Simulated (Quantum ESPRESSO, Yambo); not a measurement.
Related calculations, starting from PbO (Massicot).

Symmetry: Pbcm, No. 57, orthorhombic system. Conventional cell: a = 5.893 Å, b = 5.490 Å, c = 4.753 Å, α = 90.00°, β = 90.00°, γ = 90.00°. Nearest to Pb lie 4 O at 2.22 to 2.48 Å. Nearest to O lie 4 Pb at 2.22 to 2.48 Å. Farther neighbours and most contacts between anions are not listed.

```cif
data_structure
_symmetry_space_group_name_H-M 'P 1'
_symmetry_Int_Tables_number 1
_cell_length_a 5.8931
_cell_length_b 5.4904
_cell_length_c 4.7528
_cell_angle_alpha 90.000
_cell_angle_beta 90.000
_cell_angle_gamma 90.000
_cell_volume 153.78
loop_
_atom_site_label
_atom_site_type_symbol
_atom_site_fract_x
_atom_site_fract_y
_atom_site_fract_z
_atom_site_occupancy
Pb1 Pb 0.22970 0.98840 0.25000 1
Pb2 Pb 0.77030 0.01160 0.75000 1
Pb3 Pb 0.22970 0.51160 0.75000 1
Pb4 Pb 0.77030 0.48840 0.25000 1
O5 O 0.86530 0.09170 0.25000 1
O6 O 0.13470 0.90830 0.75000 1
O7 O 0.86530 0.40830 0.75000 1
O8 O 0.13470 0.59170 0.25000 1
```

The cell and positions come from the Crystallography Open Database and are kept as given unless a step says otherwise. Spin-orbit coupling is left out unless a run names it.

G0W0 on PBEsol (2×2×4 mesh, Godby-Needs plasmon pole) with the bands raised and the other setting held. Program: Yambo 5.3.0.

| run | 1000 / bands | G0W0 gap (eV) |
| --- | --- | --- |
| 354 bands, screening to 88.4 eV | 2.825 | 2.890 |
| 194 bands, screening to 88.4 eV | 5.155 | 2.899 |
| 131 bands, screening to 88.4 eV | 7.634 | 2.930 |
| 93 bands, screening to 88.4 eV | 10.75 | 3.050 |
| 73 bands, screening to 88.4 eV | 13.7 | 3.329 |

Question: Fit the values against 1000 / bands by a straight line and predict the withheld run, 269 bands, screening to 88.4 eV (1000 / bands = 3.717). How good is the prediction?

Least squares: the means are x = 8.013 and y = 3.020 eV; Σ(x − x̄)(y − ȳ) = 2.894 and Σ(x − x̄)² = 75.06, so the slope is 0.03855.

G0W0: 2.711 +0.0386 x eV, with an r.m.s. residual of 0.070 eV. It predicts 2.854 eV; the run gave 2.891 eV, a miss of +0.037 eV, 8 % of the range of the series. The form holds roughly.

With all rows in place the slope between neighbours lies between +0.001019 and +0.09455, so the series is no line and its intercept is not to be trusted; the two rows nearest to it give 2.887 eV.

Bands and cutoff are coupled, so one setting never gives the basis limit.

Limits: not at the basis limit; no spin-orbit coupling; coarse k mesh.

Measured cost of this study's runs, whether or not they are used above (PBEsol, PbO, 8 atoms, cutoff 76 Ry), on shared hosts:

| program | run | k-mesh | bands | hardware | wall time |
| --- | --- | --- | --- | --- | --- |
| Quantum ESPRESSO's pw.x | SCF | 4×4×4 | – | 8 MPI ranks of AMD EPYC 7R43 (Zen 3) | 92 s |
| Quantum ESPRESSO's pw.x | states at fixed density | 2×2×4 | 354 | 8 MPI ranks of AMD EPYC 7R43 (Zen 3) | 96 s |

Each time is that of one step. Some steps read the files of earlier runs, which need not all be listed here.

[Paths, hosts, dates, memory and timing lines, banners, echoed tables and standing remarks are left out of the program output.]

[Logs are printed without paths, hosts, clocks, repeated set-up lines and the standing remarks that a program may print on its own settings, such as how far it seeks lower states.]

[Runs of the session that timed out or met a known fault of the program may be left out.]

[Hosts, paths, dates, database ids (printed as entryN), source tags and the programs' standing remarks are cut or masked in the printed files.]

[This study's Quantum ESPRESSO runs used version 7.5.]
